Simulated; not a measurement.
# V_S (+1) in a 54-atom cell of MgS (F-43m), part 2 of 2

Wanted: the geometry of V_S at charge +1 in MgS (F-43m), and the states that it brings. We take a cell of 54 host atoms with 1 S taken out.

Plane-wave PAW DFT, r2SCAN; relaxation and single points of a defect supercell at fixed charge in a uniform background.

So far: The starting structure; Relaxation, r2SCAN.

## Step 3: Single point on the relaxed structure

Level of this step: plane-wave PAW DFT, r2SCAN; single point of a charged defect supercell on the structure relaxed with r2SCAN; PAW set soft_1.

The relaxed structure is kept and the sampling changed to a 2×2×2 shifted mesh. This run also reports how far each state near the gap is spread, and the spin density at the nuclei.

The sampling is now a 2×2×2 shifted mesh.

qp1_M1.point/input.yaml reads:

```yaml
crystal:
  checkpoint: "../qp1_M1.relax.run"
  host: checkpoint
total_charge: 1
basis:
  ecutwfc: 500
  xc_grid: 2
hamiltonian:
  xc: r2scan
  pseudopotentials: { kind: paw, paw: { folder: soft_1 } }
kpoints:
  mp_grid: { grid: [2, 2, 2], shift: [0.5, 0.5, 0.5] }
magnetization:
  spin_polarized: true
  initial_magnetization: 1
  spin_locking: { lock_magnetization: hard }
scf:
  occupations: { method: fermi_dirac, width: 0.01 }
  max_iter: 80
output:
  forces: true
  eigenvalues: true
  charged_corrections:
    epsilon: 4.14
    static_epsilon: 6.73
    defect_position: [0.416667, 0.416667, 0.416667]
  eigenstates: { localisation: true }
  populations: true
  efg: {}
checkpoint:
  read: "../qp1_M1.relax.run"
  write: "../qp1_M1.point.run"
  compress: false
  write_wavefunctions: false
  write_every: 100000
```

On the command line:

```bash
$ dft run input.yaml --threads 4 --pin off --max-ram 15073MiB --backend cpu --events-out ev --progress --plain --runs-dir out
```

Numbers of over 12 decimals in the logs are rounded to 6 here.

The program printed:

```text
[...]
crystal.checkpoint: the structure is that of <dir>, a `relax` run, at its step 4: its result, under r2scan at a charge of 1 e; 53 atoms read, 0 with a starting moment; crystal.structure_sha256 for this input is
[...]
Crystal: 53 atoms, lattice volume = 1226.153 Å³
Basis set: ecut = 500 eV, 30923 PW (Γ), exchange–correlation on 180×180×180 points (8 copies of the dense FFT grid, shifted against one another)
Bands: 266, of which v1, the nominal top of the filled ones, is band 213 counted from 1 (212 counted from 0)
Symmetry: 1 space group operations
[...]
k-points: 4 of 8 (time reversal used)
[...]
Stability of the state it starts from, as read at its close in the collinear treatment: not read, because the mixer in use, unlike msr1, does not test its closes by its own steps (another_mixer); its run was given moments
Starting moments: Σ|m| = 1 μB on 53 of 53 sites; this step starts from the density that it was given
[...]
SCF iter  11: F=-75653.006233 eV  HF=-75653.006233 eV  |F-HF|=1.86e-9  |Δ(HF+E_count)|=   2.23e-8  Δρ=2.75e-7 (↑2.75e-7 ↓2.59e-7)  dr2=3.35e-9  dr2_τ=6.17e-11  dr2_m=3.79e-11  M=1.000 μB ∫|m|=1.058 μB  ethr=2.67e-12  ⟨swp⟩=3.5  Hψ=5082  notcnv=0
SCF 1 converged in 11 iterations: F = -75653.006233 eV  dr2 = 3.35e-9
[...]
this state was not tested for a lower state beside it, because the mixer in use, unlike msr1, does not test its closes by its own steps (another_mixer; see scf.mixing.algorithm and scf.lower_state_search)
SCF converged after 11 iterations
Magnetization: 1.0000 μB (213.0000 up, 212.0000 down)
Absolute magnetization: 1.0553 μB (∫|ρ↑−ρ↓|, with the PAW one-centre terms)
[...]
Per-site moments (μB) at R_I (Å): [(-8.83557887054461e-6, 1.010183), (0.000245187, 1.009924), (0.00170892, 1.010120), [... 50 left out ...]
Free energy (F): -75653.006233 eV
[...]
Internal energy: -75653.006233 eV  (E = F + TS)
E sigma→0 (E₀):  -75653.006233 eV
Fermi energy:    5.044399 (↑ 5.751747, ↓ 4.112334) eV
[...]
--- Forces (eV/Å), atoms counted from 1 ---
  atom   1  Mg     0.00213681     0.00439009     0.00313760
  atom   2  S     -0.00494045    -0.00885477    -0.00779168
  [... 9 atoms left out ...]
  atom  12  S      0.00980536     0.00240700    -0.01537319
  [... 9 atoms left out ...]
  atom  22  S     -0.01950168     0.00544814    -0.01623309
  [... 1 atom left out ...]
  atom  24  S     -0.00380151     0.00283117    -0.01131171
  [... 1 atom left out ...]
  atom  26  S     -0.01654798    -0.01524864     0.00620514
  atom  27  Mg     0.02896385     0.02114101     0.02464496
  atom  28  Mg    -0.01330662    -0.01129220     0.01693856
  [... 3 atoms left out ...]
  atom  32  Mg    -0.01640891     0.02162379    -0.01537046
  [... 6 atoms left out ...]
  atom  39  S     -0.01311053     0.00672198     0.00208587
  [... 3 atoms left out ...]
  atom  43  S     -0.00737388    -0.00665682     0.00417612
  atom  44  Mg     0.02187105    -0.01769023    -0.01643622
  [... 9 atoms left out ...]
  max |Σ_I F_I| component: 2.88e-2 eV/Å
--- PAW observables at the nuclei: V_zz in 10²¹ V/m², potentials from the cell's mean, atoms counted from 1 ---
  [... 22 lines on atoms farther from the defect left out ...]
  atom  12  S  V_zz =    +1.144371   η = 0.3411   by run symmetry: allowed
            electrostatic potential = -1630.107048 V   contact ρ = 19864.141098 e/Å³   contact ρ_s (e/Å³): all electrons +0.146970, valence +0.141597
  [... 18 lines on atoms farther from the defect left out ...]
  atom  22  S  V_zz =    +1.122490   η = 0.3790   by run symmetry: allowed
[...]
atom  24  S  V_zz =    +1.140888   η = 0.3308   by run symmetry: allowed
[...]
atom  26  S  V_zz =    +1.127895   η = 0.3793   by run symmetry: allowed
[...]
atom  27  Mg V_zz =    +3.099980   η = 0.0043   by run symmetry: allowed
[...]
atom  28  Mg V_zz =    +3.005560   η = 0.0072   by run symmetry: allowed
[...]
atom  32  Mg V_zz =    +3.053493   η = 0.0053   by run symmetry: allowed
[...]
atom  39  S  V_zz =    +1.114895   η = 0.3947   by run symmetry: allowed
[...]
atom  43  S  V_zz =    +1.138709   η = 0.3517   by run symmetry: allowed
[...]
atom  44  Mg V_zz =    +3.053739   η = 0.0032   by run symmetry: allowed
[...]
--- Charged-cell corrections in eV (Makov–Payne, q = +1.000 e, ε = 4.140 of the electrons, 6.730 with the ions) ---
[...]
E_corr1          = +0.469295  (monopole, q²α_M/2εL)
  F Makov-Payne    = n/a  (the rows are of the electrons' constant alone; dft place-levels tells what screens the charge)
[...]
--- Band table (eV; the first three rows and the last of 8) ---
[...]
[... further k-points left out ...]
--- Löwdin populations: 53 sites ---
  site symbol       q [e]    m [muB]
     0     Mg      8.5625    -0.0000
     1      S      7.3131     0.0007
  [... 9 atoms left out ...]
    11      S      7.3124     0.0160
  [... 9 atoms left out ...]
    21      S      7.3123     0.0153
  [... 1 atom left out ...]
    23      S      7.3124     0.0158
  [... 1 atom left out ...]
    25      S      7.3123     0.0152
    26     Mg      8.6509     0.1143
    27     Mg      8.6552     0.1196
  [... 3 atoms left out ...]
    31     Mg      8.6529     0.1163
  [... 6 atoms left out ...]
    38      S      7.3123     0.0157
  [... 3 atoms left out ...]
    42      S      7.3123     0.0155
    43     Mg      8.6528     0.1164
  [... 9 atoms left out ...]
  spilling = 0.007788 (of n_electrons = 425.000000)
```

Wall time 6.5 min (4 threads of Intel Xeon Platinum 8259CL at 2.50GHz (Skylake/Cascade Lake), shared host); peak memory 8.2 GiB; 23 min of CPU time.

The column dr2 measures how far the density is from self-consistency, as an energy; F and HF (Harris–Foulkes) agree once it is small.

Under r2SCAN at a 2×2×2 shifted mesh the largest force component on this structure is 0.03 eV/Å.

From eigenstates.tsv, first k-point; energies on the run's zero. The participation number counts the atoms that a state is spread over, of 53; bands count from 0.

| spin | band | energy (eV) | occupation | participation | largest share on | share |
| --- | --- | --- | --- | --- | --- | --- |
| down | 206 | 2.424 | 1.00 | 24.9 | S47 | 0.08 |
| down | 207 | 2.427 | 1.00 | 30.1 | S41 | 0.05 |
| down | 208 | 2.489 | 1.00 | 31.2 | S37 | 0.05 |
| down | 209 | 2.489 | 1.00 | 31.1 | S14 | 0.06 |
| down | 210 | 2.646 | 1.00 | 26.2 | S18 | 0.06 |
| down | 211 | 2.647 | 1.00 | 26.2 | S20 | 0.06 |
| down | 212 | 5.571 | 0.00 | 8.4 | Mg28 | 0.17 |
| down | 213 | 7.282 | 0.00 | 46.3 | Mg27 | 0.06 |
| down | 214 | 7.461 | 0.00 | 29.5 | Mg27 | 0.11 |
| down | 215 | 7.654 | 0.00 | 49.3 | Mg44 | 0.03 |
| down | 216 | 7.656 | 0.00 | 49.4 | Mg28 | 0.03 |
| up | 207 | 2.422 | 1.00 | 29.7 | S49 | 0.05 |
| up | 208 | 2.484 | 1.00 | 30.9 | S37 | 0.05 |
| up | 209 | 2.485 | 1.00 | 30.8 | S14 | 0.05 |
| up | 210 | 2.643 | 1.00 | 25.9 | S18 | 0.06 |
| up | 211 | 2.644 | 1.00 | 25.9 | S20 | 0.06 |
| up | 212 | 4.346 | 1.00 | 7.5 | Mg28 | 0.18 |
| up | 213 | 7.104 | 0.00 | 16.9 | Mg27 | 0.19 |
| up | 214 | 7.337 | 0.00 | 43.5 | Mg27 | 0.07 |
| up | 215 | 7.455 | 0.00 | 11.1 | Mg44 | 0.21 |
| up | 216 | 7.456 | 0.00 | 11.1 | Mg28 | 0.20 |
| up | 217 | 7.676 | 0.00 | 47.7 | Mg32 | 0.04 |

Under r2SCAN at the first k-point of a 2×2×2 shifted mesh, the highest filled state is spin up, spread over 7 of 53 atoms, and the lowest empty one, 1.23 eV above it, is spin down, spread over 8 of 53 atoms.

Löwdin populations of the atoms near the centre, and their excess over far atoms of the same element, which can also hold differences between inequivalent host sites (the log counts sites from 0):

```csv
atom,distance from the centre (Å),electrons,excess
Mg28,2.60,8.655,0.092
Mg44,2.61,8.653,0.089
Mg27,2.62,8.651,0.087
Mg32,2.62,8.653,0.089
S39,3.99,7.312,-0.002
S22,3.99,7.312,-0.002
S26,3.99,7.312,-0.002
S12,4.00,7.312,-0.002
```

The atoms' spheres hold 0.21 of the 1 μB, none over 0.02 μB.

Isotropic hyperfine couplings from the contact spin densities (Fermi contact term with core polarisation, no dipolar part), the largest:

```csv
atom,isotope,distance from the centre (Å),contact spin density (e/Å³),A (MHz)
Mg28,25Mg,2.60,0.399,-16.2
Mg44,25Mg,2.61,0.381,-15.5
Mg32,25Mg,2.62,0.381,-15.4
Mg27,25Mg,2.62,0.370,-15.0
S29,33S,4.00,0.149,7.6
S33,33S,4.00,0.147,7.5
S12,33S,4.00,0.147,7.5
S45,33S,4.00,0.146,7.5
S22,33S,3.99,0.145,7.4
S39,33S,3.99,0.145,7.4
```

From the caveats of place-levels on the r2SCAN run of this state at a 2×2×2 shifted mesh, each cut to its opening words:

- charge +1 (1 μB): its alignment with the host at atomic sites is doubtful: the mean over the far sites moves by -0.1083 eV from their farther parts to their nearer, more than [...]
- charge +1 (1 μB): flagged: stability check not made

## Step 4: What came out

| Item | Value |
| --- | --- |
| charge | +1 |
| total moment | 1.00 μB, locked in the input |
| energy gained in the first finished relaxation of this state as set up | 0.64 eV, from the randomly displaced start |
| largest displacement from the ideal sites | 0.17 Å |
| atoms nearest to the centre | Mg 2.60, Mg 2.61, Mg 2.62, Mg 2.62, S 3.99, S 3.99, S 3.99, S 4.00, S 4.00, S 4.00, S 4.00, S 4.00, S 4.00, S 4.00 Å |
| correction by place-levels, image charge and alignment (r2SCAN) | 0.11 eV |
| highest filled state at the first k-point | spin up, spread over 7 of 53 atoms |
| lowest empty state at the first k-point | 1.23 eV above it, spin down, spread over 8 of 53 atoms |
| largest contact hyperfine coupling | -16.2 MHz (25Mg, Mg28) |

In words: At charge +1 the cell relaxes by 0.64 eV from its start (a figure that depends in part on that start) in its first finished relaxation; after the last one (r2SCAN) atoms stand up to 0.17 Å from the ideal sites; at the first k-point the highest filled state is spread over 7 of 53 atoms and the lowest empty one lies 1.23 eV above it. place-levels (r2SCAN) holds charge +1 at 1 μB, and puts (+2/+1) at 1.81 eV and (+1/0) at 2.03 eV above the valence top, with a gap of 4.14 eV. The energy fell by 0.636 eV from the randomly displaced start; against the sites as typed, Mg27 ends farthest off, by 0.17 Å, once the mean shift is taken out. Against a neutral run at the same places, place-levels reads the difference in charge as narrow (0.46 Å where it is widest against the cell, wide from 1.70 Å); the carrier so read can be that of either run. Limits: r2SCAN makes the gap too small and tends to spread out bound carriers.

[Logs are printed without paths, hosts, clocks, repeated set-up lines and the standing remarks that a program may print on its own settings, such as how far it seeks lower states.]

[Hosts, paths, dates, database ids (printed as entryN), source tags and the programs' standing remarks are cut or masked in the printed files.]

[A defect's name tells the site on which it was built; relaxed atoms can leave that site.]

[For some hosts the program warned that the k-mesh of the response run may be too coarse for force constants and the static dielectric constant; such warnings are not shown here.]
